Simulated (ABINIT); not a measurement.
# Quasiparticle gap of AlP (P6_3mc) in ABINIT

How does a plane-wave GW calculation on AlP (P6_3mc) run from the first input to the gap?

Calculated with ABINIT 10.8.3; LDA and many-body steps on it, plane waves.

**1. The structure**

It takes space group P6_3mc (No. 186, hexagonal). The conventional cell has a = 3.863 Å, b = 3.863 Å, c = 6.341 Å, α = 90.00°, β = 90.00°, γ = 120.00°. Nearest to Al lie 4 P at 2.37 to 2.38 Å. Nearest to P lie 4 Al at 2.37 to 2.38 Å. Farther neighbours are not listed.

The cell and positions are those that the Materials Project relaxed with its own functionals (PBE, PBE+U or r2SCAN), kept fixed. This is not the form that AlP usually takes at ambient conditions.

**2. Ground state**

This step: ABINIT 10.8.3; DFT, LDA, plane waves, norm-conserving pseudopotentials.

The ground-state density comes first.

The input, run.abi:

```
acell 3*1.0 Angstrom
rprim 
  3.863482788917 0.000000000021 0.000000000000
  -1.931741394477 3.345874242275 0.000000000000
  0.000000000000 0.000000000000 6.341443150000
ntypat 2
znucl 13 15
natom 4
typat 1 1 2 2
xred 
  0.333333333333 0.666666666667 0.000069000000
  0.666666666667 0.333333333333 0.500069000000
  0.333333333333 0.666666666667 0.374931000000
  0.666666666667 0.333333333333 0.874931000000
pp_dirpath "pseudos"
pseudos "Al.upf, P.upf"
ecut 18
ngkpt 6 6 4
nshiftk 1
shiftk 0 0 0
kptopt 1
chksymbreak 0
nband 14
occopt 1
tolvrs 1e-10
nstep 60
prtwf 0
optforces 0
optstress 0
indata_prefix "in"
outdata_prefix "out"
tmpdata_prefix "tmp"
```

Run with:

```console
$ OMP_NUM_THREADS=1 mpirun -n 4 abinit run.abi > log
```

Numbers of over 12 decimals in the logs are rounded to 6 here.

Output:

```text
.Version 10.8.3 of ABINIT. v10.8.2 released Aug 2026.

 Symmetries : space group P6_3 m c (#186); Bravais hP (primitive hexag.)
================================================================================
 Values of the parameters that define the memory need of the present run
     intxc =       0    ionmov =       0      iscf =       7    lmnmax =       6
     lnmax =       6     mgfft =      48  mpssoang =       3    mqgrid =    3001
     natom =       4  nloc_mem =       1    nspden =       1   nspinor =       1
    nsppol =       1      nsym =      12    n1xccc =    2501    ntypat =       2
    occopt =       1   xclevel =       1
-    mband =          14        mffmem =           1         mkmem =           6
       mpw =        2040          nfft =       43200          nkpt =          21
================================================================================
  Rough estimation (10% accuracy) of disk space for files :
================================================================================

--------------------------------------------------------------------------------
------------- Echo of variables that govern the present computation ------------
--------------------------------------------------------------------------------
 -outvars: echo values of preprocessed input variables --------
            acell      1.8897261259E+00  1.8897261259E+00  1.8897261259E+00 Bohr

      chksymbreak           0
             ecut      1.80000000E+01 Hartree
-          fftalg         312

              ixc       -1012
              kpt      0.00000000E+00  0.00000000E+00  0.00000000E+00
                       1.66666667E-01  0.00000000E+00  0.00000000E+00
                       3.33333333E-01  0.00000000E+00  0.00000000E+00
                       5.00000000E-01  0.00000000E+00  0.00000000E+00
                       1.66666667E-01  1.66666667E-01  0.00000000E+00
                       3.33333333E-01  1.66666667E-01  0.00000000E+00
                       3.33333333E-01  3.33333333E-01  0.00000000E+00
                       0.00000000E+00  0.00000000E+00  2.50000000E-01
                       1.66666667E-01  0.00000000E+00  2.50000000E-01
   [... 10 further rows ...]
                       3.33333333E-01  1.66666667E-01  5.00000000E-01
                       3.33333333E-01  3.33333333E-01  5.00000000E-01
         kptrlatt        6    0    0      0    6    0      0    0    4
          kptrlen      4.38055462E+01
P           mkmem           6
            natom           4
            nband          14
            ngfft          30      30      48
             nkpt          21
            nstep          60
             nsym          12
           ntypat           2
              occ      2.000000  2.000000  2.000000  2.000000  2.000000  2.000000
                       2.000000  2.000000  0.000000  0.000000  0.000000  0.000000
                       0.000000  0.000000
        optforces           0
        optstress           0
            prtwf           0
            rprim      3.8634827889E+00  2.1000000000E-11  0.0000000000E+00
[...]
spgroup         186

           tolvrs      1.00000000E-10

             xred      3.3333333333E-01  6.6666666667E-01  6.9000000000E-05
[...]
znucl       13.00000   15.00000

================================================================================

 chkinp: Checking input parameters for consistency.

================================================================================
== DATASET  1 ==================================================================
-   mpi_nproc: 4, omp_nthreads: 1 (-1 if OMP is not activated)

--- !DatasetInfo
iteration_state: {dtset: 1, }
dimensions: {natom: 4, nkpt: 21, mband: 14, nsppol: 1, nspinor: 1, nspden: 1, mpw: 2040, }
cutoff_energies: {ecut:  18.0, pawecutdg:  -1.0, }
electrons: {nelect:   1.60000000E+01, charge:   0.00000000E+00, occopt:   1.00000000E+00, tsmear:   1.00000000E-02, }

 Real(R)+Recip(G) space primitive vectors, cartesian coordinates (Bohr,Bohr^-1):
 R(1)=  7.3009244  0.0000000  0.0000000  G(1)=  0.1369690  0.0790791  0.0000000
 R(2)= -3.6504622  6.3227860  0.0000000  G(2)=  0.0000000  0.1581581  0.0000000
 R(3)=  0.0000000  0.0000000 11.9835908  G(3)=  0.0000000  0.0000000  0.0834474
 Unit cell volume ucvol=  5.5318870E+02 bohr^3
 Angles (23,13,12)=  9.00000000E+01  9.00000000E+01  1.20000000E+02 degrees

 getcut: wavevector=  0.0000  0.0000  0.0000  ngfft=  30  30  48
         ecut(hartree)=     18.000   => boxcut(ratio)=   2.09726

--- Pseudopotential description ------------------------------------------------
- Al Generated using ONCVPSP code by D. R. Hamann
- 13.00000   3.00000  180309                  znucl, zion, pspdat
12 -1012 2 -1 1854                            pspcod,pspxc,lmax,lloc,mmax
     nproj     2     2     2
  pspatm : epsatm=    0.57439143
         --- l  ekb(1:nproj) -->
[...]
pspatm: atomic psp has been read  and splines computed

- P Generated using ONCVPSP code by D. R. Hamann
- 15.00000   5.00000  180309                  znucl, zion, pspdat
12 -1012 2 -1 1298                            pspcod,pspxc,lmax,lloc,mmax
     nproj     2     2     2
  pspatm : epsatm=    7.03163270
         --- l  ekb(1:nproj) -->
[...]
pspatm: atomic psp has been read  and splines computed

   2.43392772E+02                                ecore*ucvol(ha*bohr**3)
--------------------------------------------------------------------------------

_setup2: Arith. and geom. avg. npw (full set) are    2017.549    2017.524

================================================================================

--- !BeginCycle
iteration_state: {dtset: 1, }
solver: {iscf: 7, nstep: 60, nline: 4, wfoptalg: 0, }
tolerances: {tolvrs: 1.00E-10, }

     iter   Etot(hartree)      deltaE(h)  residm     vres2
 ETOT  1  -18.689663703246    -1.869E+01 3.163E-02 6.203E+01
 ETOT  2  -18.721524742044    -3.186E-02 3.513E-03 3.530E+00
 ETOT  3  -18.723003949257    -1.479E-03 1.949E-03 7.741E-02
 ETOT  4  -18.723018159561    -1.421E-05 1.001E-03 2.440E-03
 ETOT  5  -18.723018478810    -3.192E-07 3.430E-04 1.858E-05
 ETOT  6  -18.723018482142    -3.331E-09 2.347E-04 7.434E-07
 ETOT  7  -18.723018482305    -1.635E-10 1.176E-04 2.797E-08
 ETOT  8  -18.723018482310    -5.056E-12 7.467E-05 2.877E-10
 ETOT  9  -18.723018482310    -1.208E-13 5.698E-05 5.407E-12

 At SCF step    9       vres2   =  5.41E-12 < tolvrs=  1.00E-10 =>converged.

--- !ResultsGS
iteration_state: {dtset: 1, }
comment   : Summary of ground state results
lattice_vectors:
- [  7.3009244,   0.0000000,   0.0000000, ]
- [ -3.6504622,   6.3227860,   0.0000000, ]
- [  0.0000000,   0.0000000,  11.9835908, ]
lattice_lengths: [   7.30092,    7.30092,   11.98359, ]
lattice_angles: [ 90.000,  90.000, 120.000, ] # degrees, (23, 13, 12)
lattice_volume:   5.5318870E+02
convergence: {deltae: -1.208E-13, res2:  5.407E-12, residm:  5.698E-05, diffor:  0.000E+00, }
etotal    :  -1.87230185E+01
entropy   :   0.00000000E+00
fermie    :   1.51598032E-01
cartesian_stress_tensor: null
pressure_GPa: null
xred      :
- [  3.3333E-01,   6.6667E-01,   6.9000E-05, Al]
- [  6.6667E-01,   3.3333E-01,   5.0007E-01, Al]
- [  3.3333E-01,   6.6667E-01,   3.7493E-01,  P]
- [  6.6667E-01,   3.3333E-01,   8.7493E-01,  P]
cartesian_forces: null
force_length_stats: {min: null, max: null, mean: null, }

 Integrated electronic density in atomic spheres:
 ------------------------------------------------
 Atom  Sphere_radius  Integrated_density
[...]
4        2.00000          2.86935543
================================================================================

 ----iterations are completed or convergence reached----

 Mean square residual over all n,k,spin=   56.690E-08; max=  56.981E-06
 reduced coordinates (array xred) for    4 atoms
       0.333333333333      0.666666666667      0.000069000000
       0.666666666667      0.333333333333      0.500069000000
       0.333333333333      0.666666666667      0.374931000000
       0.666666666667      0.333333333333      0.874931000000
 rms dE/dt=  0.0000E+00; max dE/dt=  0.0000E+00; dE/dt below (all hartree)
    1       0.000000000000      0.000000000000      0.000000000000
    2       0.000000000000      0.000000000000      0.000000000000
    3       0.000000000000      0.000000000000      0.000000000000
    4       0.000000000000      0.000000000000      0.000000000000

 cartesian coordinates (angstrom) at end:
    1     -1.233e-11     2.230583     0.00043756
    2      1.931741     1.115291     3.171159
    3     -1.233e-11     2.230583     2.377604
    4      1.931741     1.115291     5.548325
 length scales=  1.889726125908  1.889726125908  1.889726125908 bohr
              =  1.000000000000  1.000000000000  1.000000000000 angstroms
 prteigrs : about to open file out_EIG
 Fermi (or HOMO) energy (hartree) =   0.15160   Average Vxc (hartree)=  -0.33886
 Eigenvalues (hartree) for nkpt=  21  k points:
 kpt#   1, nband= 14, wtk=  0.00694, kpt=  0.0000  0.0000  0.0000 (reduced coord)
  -0.27416   -0.21250   -0.05647    0.11733    0.11733    0.14737    0.15160    0.15160
   0.23453    0.26361    0.30418    0.30418    0.32185    0.36178
 prteigrs : prtvol=0 or 1, do not print more k-points.

--- !EnergyTerms
iteration_state     : {dtset: 1, }
comment             : Components of total free energy in Hartree
kinetic             :  6.78105737474038E+00
hartree             :  1.86523138593988E+00
xc                  : -6.33473146079858E+00
Ewald energy        : -1.73758656400517E+01
psp_core            :  4.39981459546920E-01
local_psp           : -7.09670090191855E+00
non_local_psp       :  2.99800930023131E+00
total_energy        : -1.87230184823103E+01
total_energy_eV     : -5.09479287612787E+02
band_energy         : -2.48497237169410E-01

== END DATASET(S) ==============================================================
================================================================================

 -outvars: echo values of variables after computation  --------
           etotal     -1.8723018482E+01
            nband          14
             nkpt          21
          spgroup         186
 [... the other variables as echoed above ...]

 Calculation completed.
```

The job ended after 7.7 s (4 MPI ranks of Arm Neoverse V1, shared host; peak memory 0.27 GiB).

Numbers from this step:

| Quantity | Value |
| --- | --- |
| total energy | -509.4793 eV |
| gap | 1.808 eV |
| k of the valence top | 0, 0, 0 |
| k of the conduction bottom | 0.5, 0, 0 |
| least direct gap | 2.257 eV |

The gap is indirect, with the least direct gap 0.45 eV higher.

(Continued in part 2 of 3.)

[Paths, hosts, dates, memory and timing lines, banners, echoed tables and standing remarks are left out of the program output.]

[Logs are printed without paths, hosts, clocks, repeated set-up lines and the standing remarks that a program may print on its own settings, such as how far it seeks lower states.]

[Runs of the session that timed out or met a known fault of the program may be left out.]

[Hosts, paths, dates, database ids (printed as entryN), source tags and the programs' standing remarks are cut or masked in the printed files.]

[G0W0 gaps are taken among the corrected bands and points alone; a level outside them can change the order at an edge.]

[Where the unnamed code stands beside ABINIT at settings called matched, ABINIT's density can come from a denser mesh and the files from another edition; pairs whose starting gaps differed by over 0.03 eV were left out, so agreement reads better than it is.]
